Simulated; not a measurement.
# CaS (Oldhamite, Fm-3m): thermal expansion under pressure, part 3 of 3

Wanted: expansion, heat capacity and stiffness of CaS (Oldhamite) along isobars.

DFT RPBE, scalar-relativistic, plane waves, PAW.

So far, principal linear expansion coefficients at 298 K (× 1e-6/K): step 7 (the quasi-harmonic study, pressure 2 GPa) 14.4.

The database entry behind the starting cell differs from later determinations by our own check (0.1 to 0.3 % short, probably kX units), so it need not match the best structure at ambient conditions.

## Step 9: Phonons on strained cells, pressure 10 GPa

Thermal expansion follows from how the free energy of the vibrations (and of the electrons in a metal) changes with strain, so the program makes strained cells, their phonons and a fit in one run.

input.yaml

```yaml
crystal:
  lattice:
    - [0.0, 2.7576435162, 2.7576435162]
    - [2.7576435162, 0.0, 2.7576435162]
    - [2.7576435162, 2.7576435162, 0.0]
  atoms:
    - { symbol: Ca, position: [0.0, 0.0, 0.0] }
    - { symbol: S, position: [0.5, 0.5, 0.5] }
kpoints:
  mp_grid: { grid: [8, 8, 8] }
hamiltonian:
  xc: rpbe
scf:
  occupations: { method: fixed }
output:
  eigenvalues: true
phonons:
  method: dfpt
  qmesh: [4, 4, 4]
  temperatures: { t_max: 800.0, t_step: 50 }
  thermal_expansion: { pressure: 10.0 }
```

Started as:

```bash
$ dft run input.yaml --threads 4 --pin off --max-ram 8192MiB --backend cpu --events-out ev --progress --plain --runs-dir out
```

Numbers of over 12 decimals in the logs are rounded to 6 here.

The program printed:

```text
[...]
Crystal: 2 atoms, lattice volume = 41.942 Å³
Basis set: ecut = 487.2 eV, 965 PW (Γ), exchange–correlation on 60×60×60 points (8 copies of the dense FFT grid, shifted against one another)
Bands: 12, of which v1, the nominal top of the filled ones, is band 8 counted from 1 (7 counted from 0)
Symmetry: 48 space group operations
[...]
k-points: 29 of 512
[...]
SCF iter   1: F=—  HF=-2730.818003 eV  |F-HF|=—  |Δ(HF+E_count)|=         —  Δρ=2.44e-3  dr2=2.15e-3  ethr=1.77e-3  ⟨swp⟩=4.6  Hψ=1984  notcnv=0  defer=18
[...]
SCF iter   8: F=-2730.817615 eV  HF=-2730.817615 eV  |F-HF|=2.27e-12  |Δ(HF+E_count)|=  3.18e-11  Δρ=8.58e-8  dr2=4.36e-12  ethr=1.00e-12  ⟨swp⟩=7.6  Hψ=2006  notcnv=0
SCF 1 converged in 8 iterations: F = -2730.817615 eV  dr2 = 4.36e-12
[...]
relax step   1: F+E_penalty+E_count = -2730.81761474 eV  Δ(F+E_penalty+E_count) = +0.000e0 eV  max|allowed force component| = 2.268e-30 eV/Å  Δτ_max = 0.0000 Å  (8 SCF iters, accepted)
SCF converged after 8 iterations
Free energy (F): -2730.817615 eV
[...]
Internal energy: -2730.817615 eV  (E = F + TS)
E sigma→0 (E₀):  -2730.817615 eV
Fermi energy:    7.117986 eV
[...]
--- Stress (GPa, compression-positive) ---
        9.996393       0.000000       0.000000
        0.000000       9.996393       0.000000
        0.000000      -0.000000       9.996393
  P = ⅓ Tr σ = 9.9964 GPa (99.964 kbar)
--- Band table (eV; the first three rows and the last of 29) ---
  k-point 0: bands = [... 4 lower, -4.5204, 7.1180, 7.1180, 7.1180, 11.3435, 11.3435, 11.3435, 11.9773]
  k-point 1: bands = [... 4 lower, -4.3858, 6.4167, 6.8489, 6.8489, 11.4111, 11.6002, 11.6002, 12.4543]
  k-point 2: bands = [... 4 lower, -4.0432, 5.1490, 6.3316, 6.3316, 11.5832, 12.2523, 12.2523, 13.6292]
  k-point 28: bands = [... 4 lower, -3.6361, 5.1844, 5.1844, 5.3914, 12.1261, 12.1261, 13.4844, 14.0075]
── thermal expansion: 3 new cells, 3 in all ──
thermal expansion: relaxation of cell 2
thermal expansion: relaxation of cell 3
── thermal expansion: 2 new cells, 5 in all ──
thermal expansion: relaxation of cell 4
thermal expansion: lower-state search of cell 4
thermal expansion: phonons of cell 4
thermal expansion: relaxation of cell 5
thermal expansion: phonons of cell 5
── thermal expansion: 5 new cells, 10 in all ──
thermal expansion: relaxation of cell 6
thermal expansion: relaxation of cell 7
thermal expansion: relaxation of cell 8
thermal expansion: relaxation of cell 9
thermal expansion: relaxation of cell 10
thermal expansion: phonons of cell 6
thermal expansion: phonons of cell 7
--- Relaxed structure (1 steps of the walk, 1 accepted, 0 SCFs on fresh bases) ---
  F+E_penalty+E_count = -2730.81761474 eV   max|allowed force component| = 2.268e-30 eV/Å
  atoms:
    - { symbol: Ca, position: [0.0, 0.0, 0.0] }
    - { symbol: S, position: [0.5, 0.5, 0.5] }
--- Thermal expansion: 10 cells in 3 rounds, 10 GPa ---
  no lower state was reached at cell 4
  without vibrations: a 3.89984, b 3.89984, c 3.89984 Å, V 41.9398 Å³, B 89.69 GPa
  at 0 K: a 3.90623, b 3.90623, c 3.90623 Å, V 42.1460 Å³, B 88.75 GPa
  zero-point expansion: a +0.164, b +0.164, c +0.164, V +0.492 %
[...]
0.00    3.90623    3.90623    3.90623    42.1460 |    0.00    0.00    0.00    0.00 |   15.06 |     0.000     0.000 |    88.75    88.75
   100.00    3.90670    3.90670    3.90670    42.1614 |    3.82    3.82    3.82   11.46 |   20.83 |    23.184    23.154 |    88.51    88.62
   200.00    3.90901    3.90901    3.90901    42.2363 |    7.34    7.34    7.34   22.03 |   24.03 |    40.154    39.937 |    87.68    88.16
   298.15    3.91209    3.91209    3.91209    42.3361 |    8.52    8.52    8.52   25.56 |       - |    45.447    45.016 |    86.76    87.59
   350.00    3.91385    3.91385    3.91385    42.3935 |    8.85    8.85    8.85   26.55 |   26.11 |    46.833    46.290 |    86.26    87.28
   450.00    3.91741    3.91741    3.91741    42.5090 |    9.26    9.26    9.26   27.79 |   26.89 |    48.436    47.677 |    85.29    86.65
   550.00    3.92110    3.92110    3.92110    42.6292 |    9.54    9.54    9.54   28.63 |   27.49 |    49.377    48.402 |    84.31    86.01
   650.00    3.92488    3.92488    3.92488    42.7528 |    9.76    9.76    9.76   29.28 |   27.97 |    50.020    48.824 |    83.31    85.35
   750.00    3.92875    3.92875    3.92875    42.8794 |    9.95    9.95    9.95   29.84 |   28.40 |    50.511    49.092 |    82.31    84.69
   800.00    3.93072    3.93072    3.93072    42.9437 |   10.04   10.04   10.04   30.11 |   28.60 |    50.724    49.189 |    81.81    84.36
[...]
vibrations' free energy: its fit passes through its cells
  the electrons' free energy at temperature is not in it: every band gap is over 0.83 eV
  free energies summed between the sampled wave vectors
[...]
band gaps on the cells' k-points are 2.141 to 2.370 eV
```

The job ended after 6.1 min (4 threads of Arm Neoverse V1, shared host; peak memory 1 GiB).

This step gave:

| Quantity | Value |
| --- | --- |
| pressure | 9.996 GPa |
| volume expansion coefficient at 298 K | 25.56 1e-6/K |
| C_P at 298 K | 22.72 J/mol-atom/K |
| entropy at 298 K | 25.71 J/mol-atom/K |
| isothermal bulk modulus at 298 K | 86.76 GPa |
| Grüneisen parameter at 298 K | 1.256 |
| volume at 298 K | 21.17 Å³/atom |
| principal linear expansion coefficients at 298 K | 8.521, 8.521, 8.521 1e-6/K |

Strained cells of the study; zero-point energy where phonons were solved; the pressures are stresses at a fixed cutoff and can carry an offset from the finite basis. Expansion cells, by row:

| cell | \|a\| (Å) | \|b\| (Å) | \|c\| (Å) | V (Å³/atom) | E - E_lowest (meV/atom) | pressure, compression positive (GPa) | gap (eV) | zero-point energy (meV/atom) |
| --- | --- | --- | --- | --- | --- | --- | --- | --- |
| 1 | 3.9 | 3.9 | 3.9 | 20.97 | 51.55 | 9.992 | 2.234 | - |
| 2 | 3.931 | 3.931 | 3.931 | 21.48 | 23.21 | 7.938 | 2.303 | - |
| 3 | 3.869 | 3.869 | 3.869 | 20.48 | 85.85 | 12.23 | 2.16 | - |
| 4 | 3.9 | 3.9 | 3.9 | 20.97 | 51.39 | 9.981 | 2.234 | 42.08 |
| 5 | 3.92 | 3.92 | 3.92 | 21.29 | 32.99 | 8.675 | 2.278 | 41.22 |
| 6 | 3.928 | 3.928 | 3.928 | 21.43 | 25.67 | 8.127 | 2.297 | 40.85 |
| 7 | 3.942 | 3.942 | 3.942 | 21.66 | 14.56 | 7.254 | 2.327 | 40.24 |
| 8 | 3.861 | 3.861 | 3.861 | 20.36 | 95.27 | 12.81 | 2.141 | - |
| 9 | 3.881 | 3.881 | 3.881 | 20.66 | 72.13 | 11.36 | 2.188 | - |
| 10 | 3.963 | 3.963 | 3.963 | 22.01 | 0 | 6.007 | 2.37 | - |

Quasi-harmonic; a, b, c are the run's own cell vectors. Expansion, by row:

| T (K) | a (Å) | b (Å) | c (Å) | alpha (deg) | beta (deg) | gamma (deg) | cell volume (Å³/cell) | alpha_a (1e-6/K) | alpha_b (1e-6/K) | alpha_c (1e-6/K) | alpha_V (1e-6/K) | C_P (J/mol-atom/K) | C_V (J/mol-atom/K) | S (J/mol-atom/K) | B_T (GPa) | B_S (GPa) | Grueneisen | extrapolation | fit error (1e-6/K) |
| --- | --- | --- | --- | --- | --- | --- | --- | --- | --- | --- | --- | --- | --- | --- | --- | --- | --- | --- | --- |
| 0 | 3.906 | 3.906 | 3.906 | 60 | 60 | 60 | 42.15 | 0 | 0 | 0 | 0 | 0 | 0 | 0 | 88.75 | 88.75 | - | 0 | 0 |
| 50 | 3.906 | 3.906 | 3.906 | 60 | 60 | 60 | 42.15 | 0.76 | 0.76 | 0.76 | 2.28 | 3.154 | 3.153 | 1.065 | 88.73 | 88.74 | 0.813 | 0 | 0 |
| 100 | 3.907 | 3.907 | 3.907 | 60 | 60 | 60 | 42.16 | 3.82 | 3.82 | 3.82 | 11.46 | 11.59 | 11.58 | 5.887 | 88.51 | 88.62 | 1.112 | 0 | 0 |
| 150 | 3.908 | 3.908 | 3.908 | 60 | 60 | 60 | 42.19 | 6.08 | 6.08 | 6.08 | 18.25 | 17.12 | 17.06 | 11.74 | 88.12 | 88.41 | 1.198 | 0 | 0.01 |
| 200 | 3.909 | 3.909 | 3.909 | 60 | 60 | 60 | 42.24 | 7.34 | 7.34 | 7.34 | 22.03 | 20.08 | 19.97 | 17.12 | 87.68 | 88.16 | 1.23 | 0 | 0.01 |
| 250 | 3.911 | 3.911 | 3.911 | 60 | 60 | 60 | 42.29 | 8.07 | 8.07 | 8.07 | 24.22 | 21.74 | 21.58 | 21.79 | 87.22 | 87.88 | 1.247 | 0 | 0.01 |
| 298.1 | 3.912 | 3.912 | 3.912 | 60 | 60 | 60 | 42.34 | 8.52 | 8.52 | 8.52 | 25.56 | 22.72 | 22.51 | 25.71 | 86.76 | 87.59 | 1.256 | 0 | 0.01 |
| 300 | 3.912 | 3.912 | 3.912 | 60 | 60 | 60 | 42.34 | 8.54 | 8.54 | 8.54 | 25.61 | 22.75 | 22.54 | 25.85 | 86.74 | 87.58 | 1.256 | 0 | 0.01 |
| 350 | 3.914 | 3.914 | 3.914 | 60 | 60 | 60 | 42.39 | 8.85 | 8.85 | 8.85 | 26.55 | 23.42 | 23.14 | 29.41 | 86.26 | 87.28 | 1.263 | 0 | 0.02 |
| 400 | 3.916 | 3.916 | 3.916 | 60 | 60 | 60 | 42.45 | 9.08 | 9.08 | 9.08 | 27.25 | 23.88 | 23.55 | 32.57 | 85.78 | 86.96 | 1.269 | 0 | 0.02 |
| 450 | 3.917 | 3.917 | 3.917 | 60 | 60 | 60 | 42.51 | 9.26 | 9.26 | 9.26 | 27.79 | 24.22 | 23.84 | 35.41 | 85.29 | 86.65 | 1.273 | 0 | 0.02 |
| 500 | 3.919 | 3.919 | 3.919 | 60 | 60 | 60 | 42.57 | 9.41 | 9.41 | 9.41 | 28.24 | 24.48 | 24.05 | 37.97 | 84.8 | 86.33 | 1.277 | 0 | 0.01 |
| 550 | 3.921 | 3.921 | 3.921 | 60 | 60 | 60 | 42.63 | 9.54 | 9.54 | 9.54 | 28.63 | 24.69 | 24.2 | 40.31 | 84.31 | 86.01 | 1.28 | 0 | 0.01 |
| 600 | 3.923 | 3.923 | 3.923 | 60 | 60 | 60 | 42.69 | 9.66 | 9.66 | 9.66 | 28.97 | 24.86 | 24.32 | 42.47 | 83.81 | 85.68 | 1.283 | 0 | 0.01 |
| 650 | 3.925 | 3.925 | 3.925 | 60 | 60 | 60 | 42.75 | 9.76 | 9.76 | 9.76 | 29.28 | 25.01 | 24.41 | 44.47 | 83.31 | 85.35 | 1.286 | 0 | 0.01 |
| 700 | 3.927 | 3.927 | 3.927 | 60 | 60 | 60 | 42.82 | 9.86 | 9.86 | 9.86 | 29.57 | 25.14 | 24.49 | 46.33 | 82.82 | 85.03 | 1.289 | 0 | 0.01 |
| 750 | 3.929 | 3.929 | 3.929 | 60 | 60 | 60 | 42.88 | 9.95 | 9.95 | 9.95 | 29.84 | 25.26 | 24.55 | 48.06 | 82.31 | 84.69 | 1.292 | 0 | 0.02 |
| 800 | 3.931 | 3.931 | 3.931 | 60 | 60 | 60 | 42.94 | 10.04 | 10.04 | 10.04 | 30.11 | 25.36 | 24.59 | 49.7 | 81.81 | 84.36 | 1.295 | 0 | 0.03 |

Table of expansion coefficient by temperature; values in 1e-6/K:

| temperature (K) | volume | principal 1 |
| --- | --- | --- |
| 0 | 0 | 0 |
| 50 | 2.28 | 0.76 |
| 100 | 11.5 | 3.82 |
| 150 | 18.2 | 6.08 |
| 200 | 22.0 | 7.34 |
| 250 | 24.2 | 8.07 |
| 298 | 25.6 | 8.52 |
| 300 | 25.6 | 8.54 |
| 350 | 26.6 | 8.85 |
| 400 | 27.2 | 9.08 |
| 450 | 27.8 | 9.26 |
| 500 | 28.2 | 9.41 |
| 550 | 28.6 | 9.54 |
| 600 | 29.0 | 9.66 |
| 650 | 29.3 | 9.76 |
| 700 | 29.6 | 9.86 |
| 750 | 29.8 | 9.95 |
| 800 | 30.1 | 10.0 |

Changing the pressure (2 → 10 GPa) takes the volume expansion at 298 K from 43.4 to 25.6 × 10⁻⁶/K and B_T from 55.9 to 86.8 GPa.

## Step 10: Outcome

```
settings of these figures                        : RPBE, 487.2 eV, k 8×8×8, q 4×4×4, 2 GPa
volume expansion coefficient at 298 K            : 43.35 1e-6/K
C_P at 298 K                                     : 23.62 J/mol-atom/K
entropy at 298 K                                 : 29.26 J/mol-atom/K
isothermal bulk modulus at 298 K                 : 55.93 GPa
Grüneisen parameter at 298 K                     : 1.494
volume at 298 K                                  : 23.71 Å³/atom
principal linear expansion coefficients at 298 K : 14.45, 14.45, 14.45 1e-6/K
```

Near room temperature and at 2 GPa CaS (Oldhamite) expands by 43.4 × 10⁻⁶/K in volume by RPBE, with C_P = 23.6 J/(mol K) per mole of atoms and B_T = 55.9 GPa. C_P at room temperature is 95 % of the classical 3R an atom. Going from 2 to 10 GPa changes the volume expansion at 298 K from 43.4 to 25.6 × 10⁻⁶/K; since α = γC_V/(B V), it follows the bulk modulus (55.9 → 86.8 GPa) and the Grüneisen parameter (1.5 → 1.3). The PAW files were made for PBE and are used here under another functional, for which the program regenerates the frozen cores.

[Logs are printed without paths, hosts, clocks, repeated set-up lines and the standing remarks that a program may print on its own settings, such as how far it seeks lower states.]

[Hosts, paths, dates, database ids (printed as entryN), source tags and the programs' standing remarks are cut or masked in the printed files.]

[A step with changed settings may run another functional than the one named; its input shows which.]
